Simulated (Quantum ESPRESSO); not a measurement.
# BaF2 (Frankdicksonite): zone-centre phonons, part 2 of 4

Which modes does BaF2 (Frankdicksonite) have at the zone centre?

Quantum ESPRESSO 7.5; DFT LDA, scalar-relativistic, plane waves, PseudoDojo norm-conserving pseudopotentials.

So far. Step 2 (A probe with smearing): A gap of 6.5 eV opens on this mesh, so the crystal is taken as an insulator; the start stands at -4.1 GPa. Step 4 (Ground state): The cell stands at -0.008 GPa, close enough for phonons.

### Step 5. Zone-centre response

At q = 0 one unit cell holds all displacements; symmetry groups them into irreducible representations that are solved one by one. The response to a field gives ε∞ and the Born charges, which polar modes need.

File ph.in:

```
phonons
&INPUTPH
  prefix = 'x'
  outdir = './tmp'
  fildyn = 'g.dyn'
  tr2_ph = 1.0d-18
  epsil  = .true.
/
0.000000000000 0.000000000000 0.000000000000
```

On the command line:

```sh
> OMP_NUM_THREADS=1 mpirun -n 4 ph.x -nk 4 -in ph.in > ph.out
```

The program printed:

```text
[banners, grids, parts of the stress and lines that vanish by symmetry left out]
[banner, memory and clock lines left out]
Program PHONON v.7.5

     ./tmp/x.save/

     IMPORTANT: XC functional enforced from input :
     Exchange-correlation= PW
                           (   1   4   0   0   0   0   0)
     Any further DFT definition will be discarded
     Please, verify this is what you really want

     G-vector sticks info

     Reading collected, re-writing distributed wavefunctions in ./tmp/

     Number and degeneracy of irreps per q-point
       N         xq(1)         xq(2)         xq(3)   N irreps
       1   0.000000000   0.000000000   0.000000000       3
        3   3   3

     Calculation of q =    0.0000000   0.0000000   0.0000000

     phonons

     bravais-lattice index     =            0
     lattice parameter (alat)  =       8.0976  a.u.
     unit-cell volume          =     375.4501 (a.u.)^3
     number of atoms/cell      =            3
     number of atomic types    =            2
     kinetic-energy cut-off    =      92.0000  Ry
     charge density cut-off    =     368.0000  Ry
     convergence threshold     =      1.0E-18
     beta                      =       0.7000
     number of iterations used =            4
     Exchange-correlation= PW
                           (   1   4   0   0   0   0   0)

     celldm(1)=    8.09759  celldm(2)=    0.00000  celldm(3)=    0.00000
     celldm(4)=    0.00000  celldm(5)=    0.00000  celldm(6)=    0.00000

     crystal axes: (cart. coord. in units of alat)
               a(1) = ( -0.7071  0.0000  0.7071 )
               a(2) = (  0.0000  0.7071  0.7071 )
               a(3) = ( -0.7071  0.7071  0.0000 )

     reciprocal axes: (cart. coord. in units 2 pi/alat)
               b(1) = ( -0.7071 -0.7071  0.7071 )
               b(2) = (  0.7071  0.7071  0.7071 )
               b(3) = ( -0.7071  0.7071 -0.7071 )

     Atoms inside the unit cell:

     Cartesian axes

     site n.  atom      mass           positions (alat units)
        1  Ba    137.3270   tau(    1) = (    0.00000    0.00000    0.00000  )
        2  F      18.9984   tau(    2) = (   -1.06066    1.06066    1.06066  )
        3  F      18.9984   tau(    3) = (   -0.35355    0.35355    0.35355  )

     Computing dynamical matrix for
                    q = (   0.0000000   0.0000000   0.0000000 )

     49 Sym.Ops. (with q -> -q+G )

     G cutoff =  611.2229  (  44735 G-vectors)     FFT grid: ( 50, 50, 50)
     number of k points=    29
                       cart. coord. in units 2pi/alat
        k(    1) = (   0.0000000   0.0000000   0.0000000), wk =   0.0039062
        k(    2) = (  -0.0883883   0.0883883  -0.0883883), wk =   0.0312500
        k(    3) = (  -0.1767767   0.1767767  -0.1767767), wk =   0.0312500
        [... further k-points left out ...]

     PseudoPot. # 1 for Ba read from file:
     ./pseudo/Ba.upf
     Pseudo is Norm-conserving + core correction, Zval = 10.0
     Using radial grid of 1912 points,  6 beta functions with:
                l(1) =   0
                l(2) =   0
                l(3) =   1
                l(4) =   1
                l(5) =   2
                l(6) =   2

     PseudoPot. # 2 for F  read from file:
     ./pseudo/F.upf
     Pseudo is Norm-conserving + core correction, Zval =  7.0
     Using radial grid of  824 points,  5 beta functions with:
                l(1) =   0
                l(2) =   0
                l(3) =   1
                l(4) =   1
                l(5) =   2

     Mode symmetry, O_h (m-3m)  point group:

     Electric field:
     Dielectric constant
     Born effective charges as d Force / d E

     Atomic displacements:
     There are    3 irreducible representations

     Representation     1      3 modes -  To be done

     Representation     2      3 modes -  To be done

     Representation     3      3 modes -  To be done

     Alpha used in Ewald sum =   2.8000

     Electric Fields Calculation

      iter #   1   av.it.:   6.8
      thresh= 1.000E-02 alpha_mix =  0.700 |ddv_scf|^2 =  4.997E-08

      iter #   2   av.it.:  13.1
      thresh= 2.235E-05 alpha_mix =  0.700 |ddv_scf|^2 =  4.806E-09

      iter #   3   av.it.:  12.9
      thresh= 6.932E-06 alpha_mix =  0.700 |ddv_scf|^2 =  2.439E-11

      iter #   4   av.it.:  13.2
      thresh= 4.938E-07 alpha_mix =  0.700 |ddv_scf|^2 =  7.682E-13

      iter #   5   av.it.:  12.5
      thresh= 8.765E-08 alpha_mix =  0.700 |ddv_scf|^2 =  1.403E-14

      iter #   6   av.it.:  13.2
      thresh= 1.185E-08 alpha_mix =  0.700 |ddv_scf|^2 =  3.518E-17

      iter #   7   av.it.:  13.3
      thresh= 5.932E-10 alpha_mix =  0.700 |ddv_scf|^2 =  1.693E-18

      iter #   8   av.it.:  13.4
      thresh= 1.301E-10 alpha_mix =  0.700 |ddv_scf|^2 =  7.200E-21

     End of electric fields calculation

          Dielectric constant in cartesian axis

          (       2.449200910       0.000000000       0.000000000 )
          (      -0.000000000       2.449200910      -0.000000000 )
          (       0.000000000       0.000000000       2.449200910 )

          Effective charges (d Force / dE) in cartesian axis without acoustic sum rule applied (asr)

           atom    1  Ba    Mean Z*:        2.61731
      Ex  (        2.61731       -0.00000       -0.00000 )
      Ey  (       -0.00000        2.61731        0.00000 )
      Ez  (       -0.00000        0.00000        2.61731 )
           atom    2  F     Mean Z*:       -1.30883
      Ex  (       -1.30883        0.00000       -0.00000 )
      Ey  (        0.00000       -1.30883        0.00000 )
      Ez  (        0.00000        0.00000       -1.30883 )
           atom    3  F     Mean Z*:       -1.30883
      Ex  (       -1.30883       -0.00000       -0.00000 )
      Ey  (       -0.00000       -1.30883       -0.00000 )
      Ez  (       -0.00000       -0.00000       -1.30883 )

          Effective charges Sum: Mean:       -0.00035
             -0.00035       -0.00000       -0.00000
             -0.00000       -0.00035        0.00000
             -0.00000        0.00000       -0.00035

          Effective charges (d Force / dE) in cartesian axis with asr applied:
           atom    1  Ba    Mean Z*:        2.61743
      E*x (        2.61743       -0.00000        0.00000 )
      E*y (        0.00000        2.61743        0.00000 )
      E*z (        0.00000        0.00000        2.61743 )
           atom    2  F     Mean Z*:       -1.30871
      E*x (       -1.30871        0.00000        0.00000 )
      E*y (        0.00000       -1.30871        0.00000 )
      E*z (        0.00000        0.00000       -1.30871 )
           atom    3  F     Mean Z*:       -1.30871
      E*x (       -1.30871       -0.00000       -0.00000 )
      E*y (       -0.00000       -1.30871       -0.00000 )
      E*z (       -0.00000       -0.00000       -1.30871 )

     Representation #   1 modes #   1   2   3

     Self-consistent Calculation

      iter #   1   av.it.:   7.6
      thresh= 1.000E-02 alpha_mix =  0.700 |ddv_scf|^2 =  5.254E-07

      iter #   2   av.it.:  13.4
      thresh= 7.248E-05 alpha_mix =  0.700 |ddv_scf|^2 =  7.330E-09

      iter #   3   av.it.:  13.3
      thresh= 8.562E-06 alpha_mix =  0.700 |ddv_scf|^2 =  1.940E-11

      iter #   4   av.it.:  13.2
      thresh= 4.404E-07 alpha_mix =  0.700 |ddv_scf|^2 =  4.265E-13

      iter #   5   av.it.:  13.4
      thresh= 6.530E-08 alpha_mix =  0.700 |ddv_scf|^2 =  3.652E-15

      iter #   6   av.it.:  13.6
      thresh= 6.044E-09 alpha_mix =  0.700 |ddv_scf|^2 =  9.964E-18

[...]
End of self-consistent calculation

     Convergence has been achieved

     Representation #   2 modes #   4   5   6

     Self-consistent Calculation

[...]
End of self-consistent calculation

     Convergence has been achieved

     Representation #   3 modes #   7   8   9

     Self-consistent Calculation

      iter #   1   av.it.:   6.7
      thresh= 1.000E-02 alpha_mix =  0.700 |ddv_scf|^2 =  1.323E-07

      iter #   2   av.it.:  13.1
      thresh= 3.637E-05 alpha_mix =  0.700 |ddv_scf|^2 =  1.116E-08

      iter #   3   av.it.:  13.0
      thresh= 1.056E-05 alpha_mix =  0.700 |ddv_scf|^2 =  1.147E-10

      iter #   4   av.it.:  12.9
      thresh= 1.071E-06 alpha_mix =  0.700 |ddv_scf|^2 =  1.918E-13

      iter #   5   av.it.:  13.2
      thresh= 4.380E-08 alpha_mix =  0.700 |ddv_scf|^2 =  6.773E-16

      iter #   6   av.it.:  13.4
      thresh= 2.602E-09 alpha_mix =  0.700 |ddv_scf|^2 =  9.442E-18

      iter #   7   av.it.:  13.8
      thresh= 3.073E-10 alpha_mix =  0.700 |ddv_scf|^2 =  2.199E-19

     End of self-consistent calculation

     Convergence has been achieved

     Number of q in the star =    1
     List of q in the star:
          1   0.000000000   0.000000000   0.000000000

          Dielectric constant in cartesian axis

          (       2.449200910       0.000000000       0.000000000 )
          (      -0.000000000       2.449200910      -0.000000000 )
          (       0.000000000       0.000000000       2.449200910 )

          Effective charges (d Force / dE) in cartesian axis without acoustic sum rule applied (asr)

           atom    1  Ba    Mean Z*:        2.61731
      Ex  (        2.61731       -0.00000       -0.00000 )
      Ey  (       -0.00000        2.61731        0.00000 )
      Ez  (       -0.00000        0.00000        2.61731 )
           atom    2  F     Mean Z*:       -1.30883
      Ex  (       -1.30883        0.00000       -0.00000 )
      Ey  (        0.00000       -1.30883        0.00000 )
      Ez  (        0.00000        0.00000       -1.30883 )
           atom    3  F     Mean Z*:       -1.30883
      Ex  (       -1.30883       -0.00000       -0.00000 )
      Ey  (       -0.00000       -1.30883       -0.00000 )
      Ez  (       -0.00000       -0.00000       -1.30883 )

          Effective charges Sum: Mean:       -0.00035
             -0.00035       -0.00000       -0.00000
             -0.00000       -0.00035        0.00000
             -0.00000        0.00000       -0.00035

          Effective charges (d Force / dE) in cartesian axis with asr applied:
           atom    1  Ba    Mean Z*:        2.61743
      E*x (        2.61743       -0.00000        0.00000 )
      E*y (        0.00000        2.61743        0.00000 )
      E*z (        0.00000        0.00000        2.61743 )
           atom    2  F     Mean Z*:       -1.30871
      E*x (       -1.30871        0.00000        0.00000 )
      E*y (        0.00000       -1.30871        0.00000 )
      E*z (        0.00000        0.00000       -1.30871 )
           atom    3  F     Mean Z*:       -1.30871
      E*x (       -1.30871       -0.00000       -0.00000 )
      E*y (       -0.00000       -1.30871       -0.00000 )
      E*z (       -0.00000       -0.00000       -1.30871 )

     Diagonalizing the dynamical matrix

     q = (    0.000000000   0.000000000   0.000000000 )

 **************************************************************************
     freq (    1) =      -0.044101 [THz] =      -1.471040 [cm-1]
     freq (    2) =      -0.044101 [THz] =      -1.471040 [cm-1]
     freq (    3) =      -0.044101 [THz] =      -1.471040 [cm-1]
     freq (    4) =       6.060471 [THz] =     202.155540 [cm-1]
     freq (    5) =       6.060471 [THz] =     202.155540 [cm-1]
     freq (    6) =       6.060471 [THz] =     202.155540 [cm-1]
     freq (    7) =       7.755942 [THz] =     258.710364 [cm-1]
     freq (    8) =       7.755942 [THz] =     258.710364 [cm-1]
     freq (    9) =       7.755942 [THz] =     258.710364 [cm-1]
 **************************************************************************

     Mode symmetry, O_h (m-3m)  point group:

     freq (   1-   3) =         -1.5  [cm-1]   --> T_1u G_15  G_4- I
     freq (   4-   6) =        202.2  [cm-1]   --> T_1u G_15  G_4- I
     freq (   7-   9) =        258.7  [cm-1]   --> T_2g G_25' G_5+ R
```

It took 11 min on 4 MPI ranks of Arm Neoverse N1, shared host; 45 min of CPU time.

Read from the output:

```
miss of the charge sum rule                                       : 3.50e-4 e
largest acoustic frequency at the zone centre before the sum rule : -1.47 cm⁻¹
highest optical zone-centre mode (no LO-TO term)                  : 258.7 cm⁻¹
lowest optical zone-centre mode                                   : 202.2 cm⁻¹
mean high-frequency dielectric constant                           : 2.449
largest Born charge in size (third of the trace)                  : 2.617 e
```

Born charge (rows field, columns displacement), before the sum rule (e), principal values of the symmetric part by kind of site:

```tsv
atom	atoms with these values	low	middle	high	mean
Ba1	1	2.62	2.62	2.62	2.62
F2	2	-1.31	-1.31	-1.31	-1.31
```

In full for Ba1:

```
2.62 0.00 0.00
0.00 2.62 0.00
0.00 0.00 2.62
```

High-frequency dielectric tensor:

```
2.45 0.00 0.00
0.00 2.45 0.00
0.00 0.00 2.45
```

The acoustic modes at Γ come out as far as 1.5 cm⁻¹ from zero, where they should vanish, a small numerical error; the Born charges miss their sum rule by 3.5e-4 e, which is good.

### Step 6. Zone-centre analysis

A rigid shift of the crystal must cost nothing, but grids and finite bases break this; the acoustic sum rule is imposed before the matrix is diagonalised again. With Born charges the intensities follow, and the static dielectric tensor.

File dynmat.in:

```
&INPUT
  fildyn = 'g.dyn'
  asr    = 'simple'
  fileig = 'dynmat.eig'
  lperm  = .true.
/
```

On the command line:

```sh
> dynmat.x -in dynmat.in > dynmat.out
```

The program printed:

```text
[banner, memory and clock lines left out]
Program DYNMAT v.7.5

     Reading Dynamical Matrix from file g.dyn
     ...Force constants read
     ...epsilon and Z* read
     A direction for q was not specified:TO-LO splitting will be absent

     Polarizability (A^3 units)
     multiply by 0.674278 for Clausius-Mossotti correction
         6.416148   -0.000000    0.000000
         0.000000    6.416148    0.000000
         0.000000   -0.000000    6.416148

     IR activities are in (D/A)^2/amu units

# mode   [cm-1]    [THz]      IR
    1     -0.00   -0.0000    0.0000
    2     -0.00   -0.0000    0.0000
    3      0.00    0.0000    0.0000
    4    202.18    6.0611    5.3108
    5    202.18    6.0611    5.3108
    6    202.18    6.0611    5.3108
    7    258.73    7.7566    0.0000
    8    258.73    7.7566    0.0000
    9    258.73    7.7566    0.0000

Electronic dielectric permittivity tensor (relative, adimensional)
         2.449201   -0.000000    0.000000
         0.000000    2.449201    0.000000
         0.000000   -0.000000    2.449201

 ... with zone-center polar mode contributions
         7.429938    0.000000   -0.000000
         0.000000    7.429938   -0.000000
        -0.000000   -0.000000    7.429938

[end of the log left out, with the tail of the file of modes that dynmat.x writes under the same name]
```

It took 0.49 s on 1 thread.

Numbers from this step:

* mean static dielectric constant: 7.430

Unit eigenvectors of the mass-weighted matrix after the sum rule; no LO-TO term. The modes at Γ (shares of kinetic energy by element, %):

```tsv
mode	frequency (cm⁻¹)	symmetry	Ba %	F %
1	0.0	acoustic	78	22
2	0.0	acoustic	78	22
3	0.0	acoustic	78	22
4	202.2	T1u	22	78
5	202.2	T1u	22	78
6	202.2	T1u	22	78
7	258.7	T2g	0	100
8	258.7	T2g	0	100
9	258.7	T2g	0	100
```

Displacements in mode 4 (202.2 cm⁻¹), the largest set to 1:
```
Ba1  0.15 -0.28 -0.01
F2  -0.54  1.00  0.03
F3  -0.54  1.00  0.03
```

Displacements in mode 8 (258.7 cm⁻¹), the largest set to 1:
```
Ba1  0.00  0.00  0.00
F2   0.06  0.09  1.00
F3  -0.06 -0.09 -1.00
```

Degenerate modes summed, no LO-TO term. Infrared lines, with heights relative to the strongest:

```tsv
position (cm⁻¹)	lines merged	label	IR intensity, relative
202	3	T1u	100
259	3	T2g	0.0
```

Static dielectric tensor (ions relaxed, fixed cell):

```
7.43 0.00 0.00
0.00 7.43 0.00
0.00 0.00 7.43
```

The rule moves no optical mode by more than 0.1 cm⁻¹.

### Step 7. The LO-TO splitting (1 0 0)

A longitudinal polar mode sets up a macroscopic field that stiffens it; the term hangs on the direction from which q goes to zero.

File dynmat.in:

```
&INPUT
  fildyn = 'g.dyn'
  asr    = 'simple'
  fileig = 'dynmat.eig'
  q(1)   = 1.0
  q(2)   = 0.0
  q(3)   = 0.0
/
```

On the command line:

```sh
> dynmat.x -in dynmat.in > dynmat.out
```

The program printed:

```text
[banner, memory and clock lines left out]
Program DYNMAT v.7.5

     Reading Dynamical Matrix from file g.dyn
     ...Force constants read
     ...epsilon and Z* read

     Polarizability (A^3 units)
     multiply by 0.674278 for Clausius-Mossotti correction
         6.416148   -0.000000    0.000000
         0.000000    6.416148    0.000000
         0.000000   -0.000000    6.416148

     IR activities are in (D/A)^2/amu units

# mode   [cm-1]    [THz]      IR
    1     -0.00   -0.0000    0.0000
    2      0.00    0.0000    0.0000
    3      0.00    0.0000    0.0000
    4    202.18    6.0611    5.3108
    5    202.18    6.0611    5.3108
    6    258.73    7.7566    0.0000
    7    258.73    7.7566    0.0000
    8    258.73    7.7566    0.0000
    9    352.14   10.5568    5.3108

[end of the log left out, with the tail of the file of modes that dynmat.x writes under the same name]
```

Elapsed: 0.48 s, on 1 thread.

Read from the output:

```yaml
highest_mode_moved_by_the_lo_to_term: 352.1 cm⁻¹
```

Zone-centre frequencies as printed; negative means imaginary. Modes:

```tsv
mode	frequency (cm⁻¹)
1	0
2	0
3	0
4	202.2
5	202.2
6	258.7
7	258.7
8	258.7
9	352.1
```

The field moves one mode, from 202 to 352 cm⁻¹; the others stay.

### Step 8. Self-consistent run for the response, volume × 0.94

Bonds stiffen under compression, so frequencies follow the volume; the atoms are not relaxed anew.

File scf.in:

```
&CONTROL
  calculation = 'scf'
  prefix      = 'x'
  outdir      = './tmp'
  pseudo_dir  = './pseudo'
  tprnfor     = .true.
  tstress     = .true.
/
&SYSTEM
  ibrav       = 0
  nat         = 3
  ntyp        = 2
  ecutwfc     = 92.0
  occupations = 'fixed'
  nbnd        = 14
/
&ELECTRONS
  conv_thr         = 1.0d-12
  mixing_beta      = 0.7
  electron_maxstep = 100
/
ATOMIC_SPECIES
 Ba    137.3270  Ba.upf
 F      18.9984  F.upf
CELL_PARAMETERS angstrom
    -2.968140881    0.000000000    2.968140881
     0.000000000    2.968140881    2.968140881
    -2.968140881    2.968140881    0.000000000
ATOMIC_POSITIONS crystal
 Ba     0.000000000   0.000000000   0.000000000
 F      0.750000000   0.750000000   0.750000000
 F      0.250000000   0.250000000   0.250000000
K_POINTS automatic
 8 8 8 0 0 0
```

On the command line:

```sh
> OMP_NUM_THREADS=1 mpirun -n 4 pw.x -nk 4 -in scf.in > scf.out
```

The program printed:

```text
[banners, grids, parts of the stress and lines that vanish by symmetry left out]
[banner, memory and clock lines left out]
Program PWSCF v.7.5

[...]
kinetic-energy cutoff     =      92.0000  Ry
     charge density cutoff     =     368.0000  Ry
     scf convergence threshold =      1.0E-12
[...]
Exchange-correlation= SLA  PW   NOGX NOGC
                           (   1   4   0   0   0   0   0)
[...]
48 Sym. Ops., with inversion, found
[...]
number of k points=    29
[...]
End of self-consistent calculation
[...]
highest occupied, lowest unoccupied level (ev):     4.1497   11.1071
!    total energy              =    -155.16477322 Ry
[...]
convergence has been achieved in  13 iterations
[...]
atom    1 type  1   force =    -0.00000000   -0.00000000   -0.00000000
     atom    2 type  2   force =    -0.00000000    0.00000000    0.00000000
     atom    3 type  2   force =     0.00000000   -0.00000000   -0.00000000
     Total force =     0.000000     Total SCF correction =     0.000000
[...]
total   stress  (Ry/bohr**3)                   (kbar)     P=       51.07
[...]
XML data file, charge density, pseudopotentials, collected wavefunctions
```

Run time: 27 s. Hardware: 4 MPI ranks.

This step gave:

```yaml
volume_per_atom: 17.43 Å³
pressure: 5.107 GPa
gap_on_the_k_mesh: 6.957 eV
```

[end of part 2 of 4]

[Host names and launcher messages were left out of these logs when they were recorded.]

[Logs are printed without paths, hosts, clocks, repeated set-up lines and the standing remarks that a program may print on its own settings, such as how far it seeks lower states.]

[Hosts, paths, dates, database ids (printed as entryN), source tags and the programs' standing remarks are cut or masked in the printed files.]
